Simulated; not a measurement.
**Polarisability and absorbance of two-dimensional SiO (model structure)**

A sheet has no bulk dielectric constant, so the results for SiO (model structure) are given per area. The cell was made here by substitution or stacking, whether or not such a phase is known.

Program: an electronic-structure code. Level of theory: DFT, PBE, plane-wave PAW, default files, scalar-relativistic, independent-particle optical response without local fields. Results are calculated unless marked as measured.

## (1) The starting structure

The cell holds 4 atoms: 2 Si and 2 O. Cell: a = 3.703 Å, b = 2.943 Å, c = 28.416 Å, α = 90.0°, β = 90.0°, γ = 90.0°. All Sn replaced by Si in a single layer of SnO. Vacuum lies along c. The height across the vacuum is the one that the program set for its solve, not the one typed.

## (2) Relaxation

The structure was built or cut out here, so it is relaxed before any spectrum is computed.

This step: DFT, PBE, plane-wave PAW, default files, scalar-relativistic, relaxation.

input.yaml reads:

```yaml
crystal:
  lattice:
    - [3.70297661, 0.0, 0.0]
    - [0.0, 2.94258487, 0.0]
    - [0.0, 0.0, 18.63175157]
  atoms:
    - { symbol: Si, position: [0.0, 0.0, 0.56194369] }
    - { symbol: Si, position: [0.5, 0.5, 0.43805631] }
    - { symbol: O, position: [0.276287, 0.5, 0.5290475] }
    - { symbol: O, position: [0.776287, 0.0, 0.4709525] }
  periodic: [true, true, false]
kpoints:
  mp_grid: { grid: [7, 9, 1] }
scf:
  occupations: { method: fermi_dirac, width: 0.05 }
hamiltonian:
  xc: pbe
  pseudopotentials: { kind: paw }
output:
  forces: true
  stress: true
relax:
  f_tol: 0.02
  max_steps: 50
  cell: {}
```

Command:

```console
> dft run input.yaml --threads 4 --pin off --max-ram 8192MiB --backend cpu --events-out ev --progress --plain --runs-dir out
```

Numbers of over 12 decimals in the logs are rounded to 6 here.

The log of the run:

```text
Warning: crystal.periodic: the lattice vector that does not repeat stood 0.000° off the slab's normal, 18.632 Å along it as the deck builds it. The run solves the slab on a vector along the normal, 28.416 Å long, with every atom where it was (on the deck's vector they left 16.32 Å outside them, and the widest stretch free of ions among them is 1.08 Å). A fractional position that the run reports is one of the run's ce [...]
crystal.periodic: the lattice vector that does not repeat stood 0.000° off the slab's normal, 18.632 Å along it as the deck builds it. The run solves the slab on a vector along the normal, 28.416 Å long, with every atom where it was (on the deck's vector they left 16.32 Å outside them, and the widest stretch free of ions among them is 1.08 Å). A fractional position that the run reports is one of the run's cell, which [...]
Engine: dft, x86_64-unknown-linux-gnu
Pseudopotentials: kind: paw
Pseudopotential: Si, paw, valence charge 4, recommended cutoff 420 eV (normal), Si.paw
Pseudopotential: O, paw, valence charge 6, recommended cutoff 420 eV (normal), O.paw
Functional definition: PBE
  parameter kappa = 0.804
  parameter beta = 0.066725
  exchange = pbe_x(kappa = kappa, mu = beta*pi^2/3)
  correlation = pbe_c(beta = beta)
Crystal: 4 atoms, lattice volume = 309.635 Å³
Basis set: ecut = 420 eV, 5979 PW (Γ), exchange–correlation on 50×40×384 points (8 copies of the dense FFT grid, shifted against one another)
Bands: 14, of which v1, the nominal top of the filled ones, is band 10 counted from 1 (9 counted from 0)
Symmetry: 4 space group operations
Space group: Pmn21 (ITA 31), of the structure as read, at distance tolerance 6.8e-5 Å
k-points: 20 of 63 (time reversal used)
Non-local potential: Si, projectors of the file, l = 0: 2, l = 1: 2, l = 2: 2
Non-local potential: O, projectors of the file, l = 0: 2, l = 1: 2, l = 2: 1
PAW form: soft (Blöchl's): semilocal exchange-correlation on the pseudo side does not see the compensation charge
PAW one-centre angular grid: Si, 110 points (default); XC on 64 Gauss nodes
PAW one-centre angular grid: O, 110 points (default); XC on 64 Gauss nodes
Initial density: superposition of atomic densities (neutral atoms: chi_scale 0, normalization atom), corrected by the library's trained network
Initial wavefunctions: pseudopotential atomic-orbital guess
Functional: x = pbe(κ = 0.804, μ = 0.219515), c = pbe(β = 0.066725)
SCF iter   1: F=—  HF=-2406.335753 eV  |F-HF|=—  |Δ(HF+E_count)|=         —  Δρ=2.38e-3  dr2=2.86e-2  ethr=1.77e-3  ⟨swp⟩=11.2  Hψ=2737  notcnv=0
preconditioner: auto → Resta (q_TF=auto, 1.728 Å⁻¹)  ε∞=1.9  [insulator: Δε(μ)=2.187 eV  Ē_g=9.132 eV  σ=0.050 eV  W_gap=1.00  n_scr=20 (ndim 8)  ℏωp=8.4 eV  f_vac=0.761  D(μ)=0.00/eV (n_scr^D=0)  ε∞_Penn≈1.9  vacuum switching on, ρ_ref=6.0e-3 e/Å³]
SCF iter   2: F=—  HF=-2406.331592 eV  |F-HF|=—  |Δ(HF+E_count)|=   4.16e-3  Δρ=1.52e-3  dr2=4.59e-3  ethr=1.43e-4  ⟨swp⟩=4.2  Hψ=796  notcnv=0
SCF iter   3: F=—  HF=-2406.331605 eV  |F-HF|=—  |Δ(HF+E_count)|=   1.23e-5  Δρ=6.09e-4  dr2=1.11e-3  ethr=2.29e-5  ⟨swp⟩=2.9  Hψ=624  notcnv=0
SCF iter   4: F=—  HF=-2406.331673 eV  |F-HF|=—  |Δ(HF+E_count)|=   6.86e-5  Δρ=1.61e-4  dr2=4.63e-5  ethr=5.53e-6  ⟨swp⟩=3.1  Hψ=537  notcnv=0
SCF iter   5: F=—  HF=-2406.331694 eV  |F-HF|=—  |Δ(HF+E_count)|=   2.10e-5  Δρ=3.61e-5  dr2=2.60e-6  ethr=2.32e-7  ⟨swp⟩=3.3  Hψ=611  notcnv=0
SCF iter   6: F=-2406.331698 eV  HF=-2406.331698 eV  |F-HF|=1.32e-7  |Δ(HF+E_count)|=   3.29e-6  Δρ=5.35e-6  dr2=5.77e-8  ethr=5.00e-10  ⟨swp⟩=6.1  Hψ=1772  notcnv=0
SCF 1 converged in 6 iterations: F = -2406.331698 eV  dr2 = 5.77e-8
  greatest PAW one-centre occupation: 0.865 electrons in one spin orbital (limit 2), on the O atom at site 3 (counted from 0), in its partial waves of l = 0
relax step   1: F+E_penalty+E_count = -2406.33169777 eV  Δ(F+E_penalty+E_count) = +0.000e0 eV  max|allowed force component| = 6.698e-1 eV/Å  Δτ_max = 0.0000 Å  P = -2.094 N/m  Ω = 309.635 Å³  fix = [c, alpha, beta]  reactions: c +0.000 N/m  (6 SCF iters, dr2 threshold 1.00e-7 eV, accepted)
Crystal: 4 atoms, lattice volume = 315.262 Å³
Basis set: ecut = 420 eV, 6151 PW (Γ), exchange–correlation on 50×40×384 points (8 copies of the dense FFT grid, shifted against one another)
Initial density: handed on by an earlier stage of this run
Initial wavefunctions: those handed on with the density
iter 1 solved again at ethr=5.10e-5 eV; its pass at ethr=3.10e-3 eV (dr2=1.02e-2 eV) is discarded
SCF iter   1: F=—  HF=-2406.464866 eV  |F-HF|=—  |Δ(HF+E_count)|=         —  Δρ=2.23e-3  dr2=1.03e-2  ethr=5.10e-5  ⟨swp⟩=3.3  Hψ=3060  notcnv=0
preconditioner: auto → Resta (q_TF=auto, 1.723 Å⁻¹)  ε∞=1.8  [insulator: Δε(μ)=2.053 eV  Ē_g=9.338 eV  σ=0.050 eV  W_gap=1.00  n_scr=24 (ndim 8)  ℏωp=8.4 eV  f_vac=0.765  D(μ)=0.00/eV (n_scr^D=0)  ε∞_Penn≈1.8  vacuum switching on, ρ_ref=6.3e-3 e/Å³]
SCF iter   2: F=—  HF=-2406.463240 eV  |F-HF|=—  |Δ(HF+E_count)|=   1.63e-3  Δρ=1.19e-3  dr2=2.36e-3  ethr=5.10e-5  ⟨swp⟩=1.9  Hψ=432  notcnv=0
SCF iter   3: F=—  HF=-2406.463381 eV  |F-HF|=—  |Δ(HF+E_count)|=   1.41e-4  Δρ=5.50e-4  dr2=8.13e-4  ethr=1.18e-5  ⟨swp⟩=3.0  Hψ=611  notcnv=0
SCF iter   4: F=—  HF=-2406.463192 eV  |F-HF|=—  |Δ(HF+E_count)|=   1.88e-4  Δρ=1.05e-4  dr2=2.34e-5  ethr=4.06e-6  ⟨swp⟩=2.3  Hψ=463  notcnv=0
SCF iter   5: F=—  HF=-2406.463155 eV  |F-HF|=—  |Δ(HF+E_count)|=   3.71e-5  Δρ=1.50e-5  dr2=5.39e-7  ethr=1.17e-7  ⟨swp⟩=3.4  Hψ=590  notcnv=0
SCF iter   6: F=-2406.463156 eV  HF=-2406.463156 eV  |F-HF|=2.18e-8  |Δ(HF+E_count)|=   2.75e-7  Δρ=3.26e-6  dr2=1.74e-8  ethr=2.00e-9  ⟨swp⟩=6.7  Hψ=1326  notcnv=0
SCF 2 converged in 6 iterations: F = -2406.463156 eV  dr2 = 1.74e-8
relax step   2: F+E_penalty+E_count = -2406.46315557 eV  Δ(F+E_penalty+E_count) = -1.315e-1 eV  max|allowed force component| = 4.603e-1 eV/Å  Δτ_max = 0.0279 Å  P = -1.806 N/m  Ω = 315.262 Å³  energy of the carried Pulay correction = -2.836e-3 eV  fix = [c, alpha, beta]  reactions: c -0.000 N/m  (6 SCF iters, dr2 threshold 4.00e-7 eV, accepted)
Crystal: 4 atoms, lattice volume = 317.367 Å³
Basis set: ecut = 420 eV, 6255 PW (Γ), exchange–correlation on 50×40×384 points (8 copies of the dense FFT grid, shifted against one another)
iter 1 solved again at ethr=2.93e-4 eV; its pass at ethr=3.10e-3 eV (dr2=5.86e-2 eV) is discarded
SCF iter   1: F=—  HF=-2406.655419 eV  |F-HF|=—  |Δ(HF+E_count)|=         —  Δρ=5.46e-3  dr2=5.92e-2  ethr=2.93e-4  ⟨swp⟩=2.5  Hψ=2992  notcnv=0
[...]
relax step   9: F+E_penalty+E_count = -2406.76412703 eV  Δ(F+E_penalty+E_count) = -7.011e-2 eV  max|allowed force component| = 1.069e-2 eV/Å  Δτ_max = 0.0000 Å  P = +0.890 N/m  Ω = 326.992 Å³  fix = [c, alpha, beta]  reactions: c +0.000 N/m  stress off target by 1.72e0 N/m on what of the cell is left free  SCF on the basis re-selected at this cell (its energy is not comparable with the rows above)  (7 SCF iters)
relax step  10: F+E_penalty+E_count = -2406.78827190 eV  Δ(F+E_penalty+E_count) = -2.414e-2 eV  max|allowed force component| = 1.010e-2 eV/Å  Δτ_max = 0.0540 Å  P = +0.387 N/m  Ω = 336.210 Å³  energy of the carried Pulay correction = -5.066e-3 eV  fix = [c, alpha, beta]  reactions: c +0.000 N/m  (6 SCF iters, dr2 threshold 4.00e-7 eV, accepted)
relax step  11: F+E_penalty+E_count = -2406.78809177 eV  Δ(F+E_penalty+E_count) = +1.801e-4 eV  max|allowed force component| = 1.620e-2 eV/Å  Δτ_max = 0.0464 Å  P = -0.125 N/m  Ω = 343.742 Å³  energy of the carried Pulay correction = -1.009e-2 eV  fix = [c, alpha, beta]  reactions: c -0.000 N/m  (6 SCF iters, dr2 threshold 4.00e-7 eV, accepted)
relax step  12: F+E_penalty+E_count = -2406.78966153 eV  Δ(F+E_penalty+E_count) = -1.570e-3 eV  max|allowed force component| = 5.087e-2 eV/Å  Δτ_max = 0.0093 Å  P = +0.063 N/m  Ω = 342.153 Å³  energy of the carried Pulay correction = -8.955e-3 eV  fix = [c, alpha, beta]  reactions: c +0.000 N/m  (5 SCF iters, dr2 threshold 1.09e-7 eV, accepted)
relax step  13: F+E_penalty+E_count = -2406.79000013 eV  Δ(F+E_penalty+E_count) = -3.386e-4 eV  max|allowed force component| = 5.182e-2 eV/Å  Δτ_max = 0.0059 Å  P = -0.048 N/m  Ω = 341.590 Å³  energy of the carried Pulay correction = -8.562e-3 eV  fix = [c, alpha, beta]  (5 SCF iters, dr2 threshold 1.62e-7 eV, rejected (line search))
relax step  14: F+E_penalty+E_count = -2406.78982458 eV  Δ(F+E_penalty+E_count) = -1.631e-4 eV  max|allowed force component| = 2.831e-4 eV/Å  Δτ_max = 0.0024 Å  P = -0.002 N/m  Ω = 342.085 Å³  energy of the carried Pulay correction = -8.908e-3 eV  fix = [c, alpha, beta]  reactions: c -0.000 N/m  (7 SCF iters, accepted)
relax step  15: F+E_penalty+E_count = -2406.80288415 eV  Δ(F+E_penalty+E_count) = -1.306e-2 eV  max|allowed force component| = 2.844e-3 eV/Å  Δτ_max = 0.0000 Å  P = +0.098 N/m  Ω = 342.085 Å³  fix = [c, alpha, beta]  reactions: c +0.000 N/m  stress off target by 2.37e-1 N/m on what of the cell is left free  SCF on the basis re-selected at this cell (its energy is not comparable with the rows above)  (7 SCF iters)
relax step  16: F+E_penalty+E_count = -2406.80273546 eV  Δ(F+E_penalty+E_count) = +1.487e-4 eV  max|allowed force component| = 3.478e-3 eV/Å  Δτ_max = 0.0109 Å  P = +0.001 N/m  Ω = 343.845 Å³  energy of the carried Pulay correction = -8.215e-4 eV  fix = [c, alpha, beta]  reactions: c +0.000 N/m  (5 SCF iters, dr2 threshold 9.26e-8 eV, accepted)
Basis set: ecut = 420 eV, 6789 PW (Γ), exchange–correlation on 64×36×384 points (8 copies of the dense FFT grid, shifted against one another)
iter 1 solved again at ethr=1.89e-6 eV; its pass at ethr=3.10e-3 eV (dr2=3.77e-4 eV) is discarded
SCF iter   1: F=—  HF=-2406.803096 eV  |F-HF|=—  |Δ(HF+E_count)|=         —  Δρ=3.10e-5  dr2=3.11e-7  ethr=1.89e-6  ⟨swp⟩=4.8  Hψ=3901  notcnv=0
eigensolver tolerance schedule: the retry pair's looser diagonalisation over-reported the residual by 1211.45 of it (diagonalisation noise at 2.81 of the residual, at the tolerance the schedule requests for it); recorded, not acted on — ethr = c·dr2/N_el stays at c = 1.0e-1
preconditioner: auto → Resta (q_TF=auto, 1.698 Å⁻¹)  ε∞=1.7  [insulator: Δε(μ)=1.453 eV  Ē_g=9.820 eV  σ=0.050 eV  W_gap=1.00  n_scr=32 (ndim 8)  ℏωp=8.0 eV  f_vac=0.777  D(μ)=0.00/eV (n_scr^D=0)  ε∞_Penn≈1.7  vacuum switching on, ρ_ref=7.0e-3 e/Å³]
SCF iter   2: F=—  HF=-2406.803395 eV  |F-HF|=—  |Δ(HF+E_count)|=   2.99e-4  Δρ=1.55e-5  dr2=1.20e-7  ethr=1.56e-9  ⟨swp⟩=4.8  Hψ=839  notcnv=0
SCF iter   3: F=—  HF=-2406.803506 eV  |F-HF|=—  |Δ(HF+E_count)|=   1.11e-4  Δρ=7.25e-6  dr2=2.74e-8  ethr=6.01e-10  ⟨swp⟩=3.0  Hψ=548  notcnv=0
SCF iter   4: F=—  HF=-2406.803555 eV  |F-HF|=—  |Δ(HF+E_count)|=   4.90e-5  Δρ=4.25e-7  dr2=5.06e-10  ethr=1.37e-10  ⟨swp⟩=3.6  Hψ=622  notcnv=0
SCF iter   5: F=—  HF=-2406.803555 eV  |F-HF|=—  |Δ(HF+E_count)|=   2.99e-7  Δρ=1.34e-7  dr2=4.20e-11  ethr=2.53e-12  ⟨swp⟩=3.8  Hψ=584  notcnv=0
SCF iter   6: F=-2406.803555 eV  HF=-2406.803555 eV  |F-HF|=1.98e-8  |Δ(HF+E_count)|=   2.68e-8  Δρ=2.25e-8  dr2=8.37e-13  ethr=1.00e-12  ⟨swp⟩=9.3  Hψ=1766  notcnv=0
SCF 17 converged in 6 iterations: F = -2406.803555 eV  dr2 = 8.37e-13
relax step  17: F+E_penalty+E_count = -2406.80355489 eV  Δ(F+E_penalty+E_count) = -8.194e-4 eV  max|allowed force component| = 3.686e-3 eV/Å  Δτ_max = 0.0000 Å  P = +0.006 N/m  Ω = 343.845 Å³  fix = [c, alpha, beta]  reactions: c +0.000 N/m  stress off target by 3.64e-2 N/m on what of the cell is left free  SCF on the basis re-selected at this cell (its energy is not comparable with the rows above)  (6 SCF iters)
basis re-selected at this cell: Δ(F+E_penalty+E_count) = -8.194e-4 eV, ΔP = +0.005 N/m vs the last step (what re-selecting the basis moved, of the pressure what is left beyond the Pulay correction that the steps carried, after the strain that the cell walked since its last selection, with what the two solves' SCF thresholds leave and, on support functions, any second-order correction that the steps lacked; it is no measure of the basis error at this ecutwfc). The dense FFT grid was sized anew with the basis: this SCF ran on 32×18×192 points, the steps before it on 30×18×192, so part of this shift can come from that change (see relax.cell in the input reference). [rest of the remark cut]
SCF converged after 6 iterations
Free energy (F): -2406.803555 eV
Harris-Foulkes:  -2406.803555 eV  (|F-HF|=1.98e-8)
Internal energy: -2406.803555 eV  (E = F + TS)
E sigma→0 (E₀):  -2406.803555 eV
Entropy (-TS):   -0.000000 eV (-0.000 meV/atom)
Fermi energy:    -4.696417 eV
--- Per-component energies (eV) ---
  E_band       = -280.986191
  E_kinetic    = 433.894148
  E_local      = -19209.382308  (includes V_loc(G=0)·N_el)
  E_nonlocal   = 146.660437
  E_hartree    = 9352.459120
  E_xc         = -257.670741
  E_vxc        = -281.259975  (∫ρ·V_xc dr)
  E_paw        = -1340.881748  (= ΣΔE_a)
  E_vpaw       = -75.821755  (= ΣTr[D̂ρ^β])
  E_aug_tail   = 0.005024  (compensation charges beyond the density's cutoff)
  E_ewald      = 8468.112514
  E_smearing   = -0.000000  (= −TS)
  E_closure    = 0.000000  (closes the sum)
  Σ components = -2406.803555   (vs F -2406.803555, Δ=0.00e0)
--- Forces (eV/Å), atoms counted from 1 ---
  atom   1  Si    -0.00230812     0.00000000     0.00152671
  atom   2  Si    -0.00230812     0.00000000    -0.00152671
  atom   3  O      0.00230816    -0.00000000    -0.00368643
  atom   4  O      0.00230816    -0.00000000     0.00368643
  max |Σ_I F_I| component: 7.47e-8 eV/Å
--- 2D stress c σ (N/m, compression-positive) ---
        0.036351       0.000000      -0.000000
        0.000000      -0.023646       0.000000
       -0.000000       0.000000       0.000000
  P = ½ c Tr σ = 0.0064 N/m
--- Relaxed structure (14 steps of the walk, 13 accepted, 3 SCFs on fresh bases) ---
  F+E_penalty+E_count = -2406.80355489 eV   max|allowed force component| = 3.686e-3 eV/Å   (the final SCF, on the basis selected at the relaxed cell)
  cell:  # Å, volume = 343.8455 Å³
    - [4.512144, -2.6693487137154056e-17, 0]
    - [-2.1212084128538188e-17, 2.681699, 0]
    - [0, 0, 28.416478]
  atoms:
    - { symbol: Si, position: [0.028817, -2.0130182052219373e-18, 0.364577] }
    - { symbol: Si, position: [0.528817, 0.5, 0.291090] }
    - { symbol: O, position: [0.247470, 0.5, 0.337649] }
    - { symbol: O, position: [0.747470, 2.013018205221936e-18, 0.318018] }
```

Run time: 15 s. Hardware: 4 threads of AMD EPYC 9R45, shared host; peak memory 0.6 GiB; 55 s of CPU time.

With the open boundary the program solves in a cell lengthened to 28.4 Å along the normal; volumes below are of that cell.

Step by step:

| step | energy less that of the first step (eV) | largest force component (eV/Å) | volume (Å³) |
| --- | --- | --- | --- |
| 1 | 0.0000 | 0.6698 | 309.64 |
| 2 | -0.1315 | 0.4603 | 315.26 |
| 3 | -0.3083 | 0.1149 | 317.37 |
| 4 | -0.3508 | 0.3842 | 325.81 |
| 5 | -0.3604 | 0.0851 | 328.01 |
| 6 | -0.3617 | 0.0533 | 327.22 |
| 7 | -0.3622 | 0.0125 | 327.12 |
| 8 | -0.3623 | 0.0012 | 326.99 |
| 9* | -0.4324 | 0.0107 | 326.99 |
| 10 | -0.4566 | 0.0101 | 336.21 |
| 11 | -0.4564 | 0.0162 | 343.74 |
| 12 | -0.4580 | 0.0509 | 342.15 |
| 13 | -0.4583 | 0.0518 | 341.59 |
| 14 | -0.4581 | 0.0003 | 342.09 |
| 15* | -0.4712 | 0.0028 | 342.09 |
| 16 | -0.4710 | 0.0035 | 343.85 |
| 17* | -0.4719 | 0.0037 | 343.85 |

Relaxation steps marked * repeat the geometry before them on a plane-wave basis chosen anew for their cell, so energy and pressure can jump there. Relaxation step 13 was tried and not accepted.

The run keeps the 4 symmetry operations that it works with, so distortions that break them were not tested.

```
cell as run  before  after   change
      a (Å)   3.703  4.512  +21.9 %
      b (Å)   2.943  2.682   -8.9 %
```

The atoms that moved most (Å, along periodic axes as changes of fractional coordinates times the final cell, across vacuum about the mean position):

| atom | dx | dy | dz | length |
| --- | --- | --- | --- | --- |
| O3 | -0.130 | 0.000 | -0.262 | 0.293 |
| O4 | -0.130 | 0.000 | 0.262 | 0.293 |
| Si2 | 0.130 | 0.000 | 0.110 | 0.170 |
| Si1 | 0.130 | 0.000 | -0.110 | 0.170 |

Final coordinates:

```xyz
4
Lattice="4.5121 0.0000 0.0000 0.0000 2.6817 0.0000 0.0000 0.0000 28.4165" Properties=species:S:1:pos:R:3
Si    0.1300    0.0000   10.3600
Si    2.3861    1.3408    8.2718
O     1.1166    1.3408    9.5948
O     3.3727    0.0000    9.0369
```

The relaxation ends with a largest force component of 0.0037 eV/Å.

[end of part 1 of 2]

[Logs are printed without paths, hosts, clocks, repeated set-up lines and the standing remarks that a program may print on its own settings, such as how far it seeks lower states.]

[Hosts, paths, dates, database ids (printed as entryN), source tags and the programs' standing remarks are cut or masked in the printed files.]
